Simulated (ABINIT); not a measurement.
# SiC (scaled on purpose to 0.92 of the tabulated volume): shift of the fundamental gap against temperature, fitted and tested on a withheld row

System: SiC (scaled on purpose to 0.92 of the tabulated volume), 1 Si and 1 C in the cell, space group F-43m. Cell as run: a = 2.997, b = 2.997, c = 2.997 Å, angles 60.0, 60.0, 60.0°, 2 atoms.

Method: DFT PBE, scalar-relativistic, plane waves, PseudoDojo norm-conserving pseudopotentials (ABINIT 10.8.3). Settings shared by all rows: cutoff 41 Ha, 24×24×24 k-mesh, fixed occupations, 4×4×4 q-mesh, fine mesh 24×24×24, 14 bands, sternheimer 1, zcut 0.01 eV, froehlich correction on. The Fröhlich pole makes the plain sum converge as a + b/N at large N. The last two meshes, N = 16 and 24, extrapolate to a = -169 meV, against -177 meV with the analytic term on the densest mesh; coarser meshes do not yet follow the law. Without the analytic Fröhlich term at the zone centre the densest mesh gives -151 meV against -177 meV with it. The difference is the size of the analytic term on this mesh.

Non-adiabatic Allen-Heine-Cardona theory, fixed cell.

The table, with one value held back:

| temperature (K) | shift of the fundamental gap (meV) |
| --- | --- |
| 0 | -177 |
| 100 | -178 |
| 200 | -188 |
| 300 | ? |
| 400 | -227 |
| 500 | -253 |
| 600 | -282 |
| 700 | -313 |
| 800 | -345 |

**Question.** Fit the rows given and predict the shift of the fundamental gap at temperature = 300 K.

**Law.** In a one-oscillator model the gap shift follows the Bose–Einstein number n = 1/(exp(Θ/T) − 1). A scan over Θ on the fitted rows gives the least misfit at Θ = 710 K, and the rest is a straight line in n. In symbols, ΔE = c0 + c1 n, with shift of the fundamental gap in meV.

**Fit.** Least squares on 8 rows: the means are 0.282934 for n and -245.375 for the value; the sums about the means are Sxx = 0.512056 and Sxy = -121.291. So c1 = Sxy/Sxx = -236.87 and c0 = -245.375 − c1 × 0.282934 = -178.36.

```csv
temperature (K),n,computed,fit,computed − fit
0,0,-177,-178.4,1.4
100,8.258e-4,-178,-178.6,0.6
200,0.029574,-188,-185.4,-2.6
400,0.20407,-227,-226.7,-0.3
500,0.31876,-253,-253.9,0.9
600,0.44145,-282,-282.9,0.9
700,0.56902,-313,-313.1,0.1
800,0.69977,-345,-344.1,-0.9
```

An adiabatic single oscillator would have c0 = c1/2 = -118 meV; the fit has c0 = -178 meV. The two need not agree: several modes take part, and in a polar crystal a non-adiabatic part adds to the shift at all temperatures.

**Prediction.** At temperature = 300 K, n = 0.1035, so the law predicts -202.9 meV. The computed value is -205 meV, 2.1 below the prediction (1.0 % of it). The row lies between fitted rows, so this is an interpolation. The miss is 1.8 times the rms residual of the fit, 1.2.

Measured cost of this study's runs, whether or not they are used above (ABINIT, PBE, SiC, 2 atoms, cutoff 41 Ha, q-mesh 4×4×4), all on 5 MPI ranks of Intel Xeon at 2.80GHz (Skylake/Cascade Lake), shared host:

| run | k-mesh | dense mesh | wall time |
| --- | --- | --- | --- |
| phonons and first-order potentials by linear response | 8×8×8 | – | 28 min |
| electron-phonon self-energy | 24×24×24 | 24×24×24 | 97 s |

Each time is that of one step. Some steps read the files of earlier runs, which need not all be listed here.

[Launcher and loader lines and one remark on files are left out of these logs.]

[Logs are printed without paths, hosts, clocks, repeated set-up lines and the standing remarks that a program may print on its own settings, such as how far it seeks lower states.]

[Hosts, paths, dates, database ids (printed as entryN), source tags and the programs' standing remarks are cut or masked in the printed files.]
